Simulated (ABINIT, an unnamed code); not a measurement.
# AlN (P6_3/mmc): one start, several treatments of the self-energy, part 2 of 2

Aim: compare treatments of exchange, screening and correlation for the gap of AlN (P6_3/mmc).

ABINIT 10.8.3.22 (patched build); LDA and many-body steps on it, plane waves. Known limits of the many-body steps: not at the basis limit; coarse k mesh.

So far. Step 6 (G0W0, Engel-Farid plasmon pole): Against G0W0 in ABINIT (3×3×2 mesh, 34 bands, screening to 114.3 eV, Godby-Needs plasmon pole), the gap moves by −0.046 eV. Step 7 (One-shot COHSEX): Against G0W0 in ABINIT (3×3×2 mesh, 34 bands, screening to 114.3 eV, Godby-Needs plasmon pole), the gap moves by +1.218 eV.

## Step 8: One-shot Hartree-Fock

This step: one-shot Hartree-Fock on LDA, plane waves, norm-conserving pseudopotentials.

run.abi

```
acell 3*1.0 Angstrom
rprim 
  3.312115741816 -0.000000000004 0.000000000000
  -1.656057870905 2.868376372688 0.000000000000
  0.000000000000 0.000000000000 4.187563000000
ntypat 2
znucl 13 7
natom 4
typat 1 1 2 2
xred 
  0.333333333333 0.666666666667 0.750000000000
  0.666666666667 0.333333333333 0.250000000000
  0.333333333333 0.666666666667 0.250000000000
  0.666666666667 0.333333333333 0.750000000000
pp_dirpath "pseudos"
pseudos "Al.upf, N.upf"
ecut 36
ngkpt 3 3 2
nshiftk 1
shiftk 0 0 0
kptopt 1
chksymbreak 0
istwfk *1
occopt 1
irdwfk 1
optdriver 4
nband 12
gwcalctyp 5
ecutsigx 36
symsigma 1
nkptgw 1
kptgw 
  0.0000000000 0.0000000000 0.0000000000
bdgw 
  6 10
ixc_sigma 40
fftgw 31
indata_prefix "in"
outdata_prefix "out"
tmpdata_prefix "tmp"
```

Command:

```
$ abinit run.abi > log
```

Numbers of over 12 decimals in the logs are rounded to 6 here.

The program printed:

```text
.Version 10.8.3.22 of ABINIT. v10.8.2 released Aug 2026.

 Symmetries : space group P6_3/m m c (#194); Bravais hP (primitive hexag.)
[... echo of the input left out ...]
== DATASET  1 ==================================================================
-   mpi_nproc: 1, omp_nthreads: -1 (-1 if OMP is not activated)

--- !DatasetInfo
iteration_state: {dtset: 1, }
dimensions: {natom: 4, nkpt: 6, mband: 12, nsppol: 1, nspinor: 1, nspden: 1, mpw: 2794, }
cutoff_energies: {ecut:  36.0, pawecutdg:  -1.0, }
[...]
8   7.479 -17.371 -20.916   0.000   1.000   0.000 -20.916  -3.545   3.934
        9  10.777 -12.544  -7.617   0.000   1.000   0.000  -7.617   4.927  15.703
       10  11.740 -10.531  -5.315   0.000   1.000   0.000  -5.315   5.216  16.955

== END DATASET(S) ==============================================================
================================================================================

 -outvars: echo values of variables after computation  --------
           etotal      0.0000000000E+00
            nband          12
             nkpt           6
          spgroup         194
 [... the other variables as echoed above ...]

 Calculation completed.
```

Numbers from this step:

| Quantity | Value |
| --- | --- |
| quasiparticle gap on the points computed | 11.77 eV |
| starting gap on the mesh | 3.298 eV |
| k of the valence top | 0, 0, 0 |
| k of the conduction bottom | 0, 0, 0 |
| least direct quasiparticle gap on the computed points | 11.77 eV |

Against G0W0 in ABINIT (3×3×2 mesh, 34 bands, screening to 114.3 eV, Godby-Needs plasmon pole), the gap moves by +7.367 eV.

## Step 9: Screening, 3×3×2 mesh, 34 bands, screening to 114.3 eV

This step: RPA screening on LDA, plane waves, norm-conserving pseudopotentials.

run.abi, as its differences from that of step 8:

```diff
@@ -25,14 +25,14 @@
 irdwfk 1
-optdriver 4
-nband 12
-gwcalctyp 5
-ecutsigx 36
-symsigma 1
-nkptgw 1
-kptgw 
-  0.0000000000 0.0000000000 0.0000000000
-bdgw 
-  6 10
-ixc_sigma 40
-fftgw 31
+optdriver 3
+nband 34
+ecuteps 4.2
+inclvkb 2
+awtr 1
+symchi 1
+gwcalctyp 2
+nfreqre 16
+freqremax 40 eV
+nfreqim 8
+spmeth 1
+nomegasf 120
 indata_prefix "in"
```

Command:

```
$ abinit run.abi > log
```

The program printed:

```text
.Version 10.8.3.22 of ABINIT. v10.8.2 released Aug 2026.

 Symmetries : space group P6_3/m m c (#194); Bravais hP (primitive hexag.)
[... echo of the input left out ...]
== DATASET  1 ==================================================================
-   mpi_nproc: 1, omp_nthreads: -1 (-1 if OMP is not activated)

--- !DatasetInfo
iteration_state: {dtset: 1, }
dimensions: {natom: 4, nkpt: 6, mband: 34, nsppol: 1, nspinor: 1, nspden: 1, mpw: 2794, }
cutoff_energies: {ecut:  36.0, pawecutdg:  -1.0, }
electrons: {nelect:   1.60000000E+01, charge:   0.00000000E+00, occopt:   1.00000000E+00, tsmear:   1.00000000E-02, }

 SCREENING: Calculation of the susceptibility and dielectric matrices

 Based on a program developped by R.W. Godby, V. Olevano, G. Onida, and L. Reining.
 Incorporated in ABINIT by V. Olevano, G.-M. Rignanese, and M. Torrent.
.Using double precision arithmetic ; gwpc =  8

[... cell and pseudopotentials left out ...]
--------------------------------------------------------------------------------

 ==== K-mesh for the wavefunctions ====
 Number of points in the irreducible wedge :     6
[... list of points left out ...]
 Together with 24 symmetry operations and time-reversal symmetry
 yields    18 points in the full Brillouin Zone.

 ==== Q-mesh for the screening function ====
 Number of points in the irreducible wedge :     6
[... list of points left out ...]
 Together with 24 symmetry operations and time-reversal symmetry
 yields    18 points in the full Brillouin Zone.

 setmesh: FFT mesh size selected  =    20x   20x   30
          total number of points  =        12000

 vcoul_init : cutoff-mode = AUXILIARY_FUNCTION
 q-points for optical limit:   1
     1)      0.000010    0.000020    0.000030

- screening: taking advantage of time-reversal symmetry
- Maximum band index for partially occupied states nbvw = 8
- Remaining bands to be divided among processors   nbcw = 26
- Number of bands treated by each node ~26

 Number of electrons calculated from density =   16.0000; Expected =   16.0000
 average of density, n =  0.059596
 r_s =    1.5882
 omega_plasma =   23.5486 [eV]

 calculating chi0 at frequencies [eV] :
  1    0.000000E+00    0.000000E+00
  2    2.666667E+00    0.000000E+00
  3    5.333333E+00    0.000000E+00
[...]
23    0.000000E+00    5.997428E+01
 24    0.000000E+00    8.444444E+01

--------------------------------------------------------------------------------
  q-point number  1        q = ( 0.000000, 0.000000, 0.000000) [r.l.u.]
--------------------------------------------------------------------------------
[... chi0 elements left out ...]
  [... further frequencies ...]

 No. of calculated frequencies >  15, stop printing
 For q-point:  0.000010 0.000020 0.000030
  dielectric constant =   4.8988
  dielectric constant without local fields =   5.3449

  Average fulfillment of the sum rule on Im[epsilon] for q-point    1 :     42.78  [%]
[... wings left out ...]
  q-point number  2        q = ( 0.333333, 0.000000, 0.000000) [r.l.u.]
--------------------------------------------------------------------------------
[... chi0 elements left out ...]
  [... further frequencies ...]

 No. of calculated frequencies >  15, stop printing
  Average fulfillment of the sum rule on Im[epsilon] for q-point    2 :     59.39  [%]

 [... 4 further q-points ...]
```

Numbers from this step:

* ε∞ with local fields, on this mesh, along the program's q direction: 4.899
* the same without local fields: 5.345
* plasma frequency: 23.55 eV
* plane waves in the screening matrix: 109

## Step 10: G0W0, contour deformation

This step: G0W0 on LDA, plane waves, norm-conserving pseudopotentials.

run.abi, as its differences from that of step 9:

```diff
@@ -25,14 +25,14 @@
 irdwfk 1
-optdriver 3
+optdriver 4
 nband 34
+gwcalctyp 2
+ecutsigx 36
+symsigma 1
+nkptgw 1
+kptgw 
+  0.0000000000 0.0000000000 0.0000000000
+bdgw 
+  6 10
 ecuteps 4.2
-inclvkb 2
-awtr 1
-symchi 1
-gwcalctyp 2
-nfreqre 16
-freqremax 40 eV
-nfreqim 8
-spmeth 1
-nomegasf 120
+irdscr 1
 indata_prefix "in"
```

Command:

```
$ abinit run.abi > log
```

The program printed:

```text
.Version 10.8.3.22 of ABINIT. v10.8.2 released Aug 2026.

 Symmetries : space group P6_3/m m c (#194); Bravais hP (primitive hexag.)
[... echo of the input left out ...]
== DATASET  1 ==================================================================
-   mpi_nproc: 1, omp_nthreads: -1 (-1 if OMP is not activated)

--- !DatasetInfo
iteration_state: {dtset: 1, }
dimensions: {natom: 4, nkpt: 6, mband: 34, nsppol: 1, nspinor: 1, nspden: 1, mpw: 2794, }
cutoff_energies: {ecut:  36.0, pawecutdg:  -1.0, }
[...]
7   5.877 -16.550 -20.610   3.820   0.773  -0.294 -16.735  -0.186   5.691
[...]
10  11.740 -10.531  -5.315  -3.680   0.812  -0.232  -9.284   1.247  12.986
       10   0.000   0.000   0.000  -0.000   0.000   0.000  -0.000  -0.000  -0.000

== END DATASET(S) ==============================================================
================================================================================

 -outvars: echo values of variables after computation  --------
           etotal      0.0000000000E+00
            nband          34
             nkpt           6
          spgroup         194
 [... the other variables as echoed above ...]

 Calculation completed.
```

This step gave:

| Property | Result |
| --- | --- |
| G0W0 gap on the points computed | 4.413 eV |
| starting gap on the mesh | 3.298 eV |
| k of the valence top | 0, 0, 0 |
| k of the conduction bottom | 0, 0, 0 |
| least direct G0W0 gap on the computed points | 4.413 eV |

Against G0W0 in ABINIT (3×3×2 mesh, 34 bands, screening to 114.3 eV, Godby-Needs plasmon pole), the gap moves by +0.011 eV.

## Step 11: The runs together

```
                               run   mesh  bands  screening cutoff (eV)  DFT gap (eV)  gap on the mesh (eV)  direct (eV)  ε∞ used
    G0W0, Godby-Needs plasmon pole  3×3×2     34                  114.3         3.298                 4.402        4.402     4.89
G0W0, Hybertsen-Louie plasmon pole  3×3×2     34                  114.3         3.298                 4.297        4.297     4.89
    G0W0, Engel-Farid plasmon pole  3×3×2     34                  114.3         3.298                 4.356        4.356     4.89
                   one-shot COHSEX  3×3×2     34                  114.3         3.298                 5.620        5.620     4.89
             one-shot Hartree-Fock  3×3×2      -                      -         3.298                11.769       11.769        -
         G0W0, contour deformation  3×3×2     34                  114.3         3.298                 4.413        4.413     4.90
```

## Step 12: Results

| Item | Value |
| --- | --- |
| G0W0, Godby-Needs plasmon pole | 4.402 eV |
| G0W0, Hybertsen-Louie plasmon pole | 4.297 eV |
| G0W0, Engel-Farid plasmon pole | 4.356 eV |
| one-shot COHSEX | 5.620 eV |
| one-shot Hartree-Fock | 11.769 eV |
| G0W0, contour deformation | 4.413 eV |
| known limits | not at the basis limit; coarse k mesh |

**Reading.** G0W0, Hybertsen-Louie plasmon pole: −0.105 eV against G0W0, Godby-Needs plasmon pole. G0W0, Engel-Farid plasmon pole: −0.046 eV against G0W0, Godby-Needs plasmon pole. One-shot COHSEX: +1.218 eV against G0W0, Godby-Needs plasmon pole. One-shot Hartree-Fock: +7.367 eV against G0W0, Godby-Needs plasmon pole. G0W0, contour deformation: +0.011 eV against G0W0, Godby-Needs plasmon pole. Bare exchange alone opens the gap to 11.77 eV; against G0W0, correlation takes back 7.37 eV. Static COHSEX lies above G0W0: it lacks the factor Z and overstates the Coulomb hole of the filled states. Bands and cutoff are finite, so the gap is not at the basis limit. The miss can reach some tenths of an eV and take either sign; the mesh is an error of its own. In the G0W0 runs levels were corrected at 1 k point alone, so a gap called «on the mesh» is the least over those, and an edge elsewhere would be missed. The 3×3×2 mesh is coarse for this cell, which bears on the long-range parts of exchange and screening.

[Paths, hosts, dates, memory and timing lines, banners, echoed tables and standing remarks are left out of the program output.]

[Logs are printed without paths, hosts, clocks, repeated set-up lines and the standing remarks that a program may print on its own settings, such as how far it seeks lower states.]

[Runs of the session that timed out or met a known fault of the program may be left out.]

[Hosts, paths, dates, database ids (printed as entryN), source tags and the programs' standing remarks are cut or masked in the printed files.]

[G0W0 gaps are taken among the corrected bands and points alone; a level outside them can change the order at an edge.]

[Where the unnamed code stands beside ABINIT at settings called matched, ABINIT's density can come from a denser mesh and the files from another edition; pairs whose starting gaps differed by over 0.03 eV were left out, so agreement reads better than it is.]
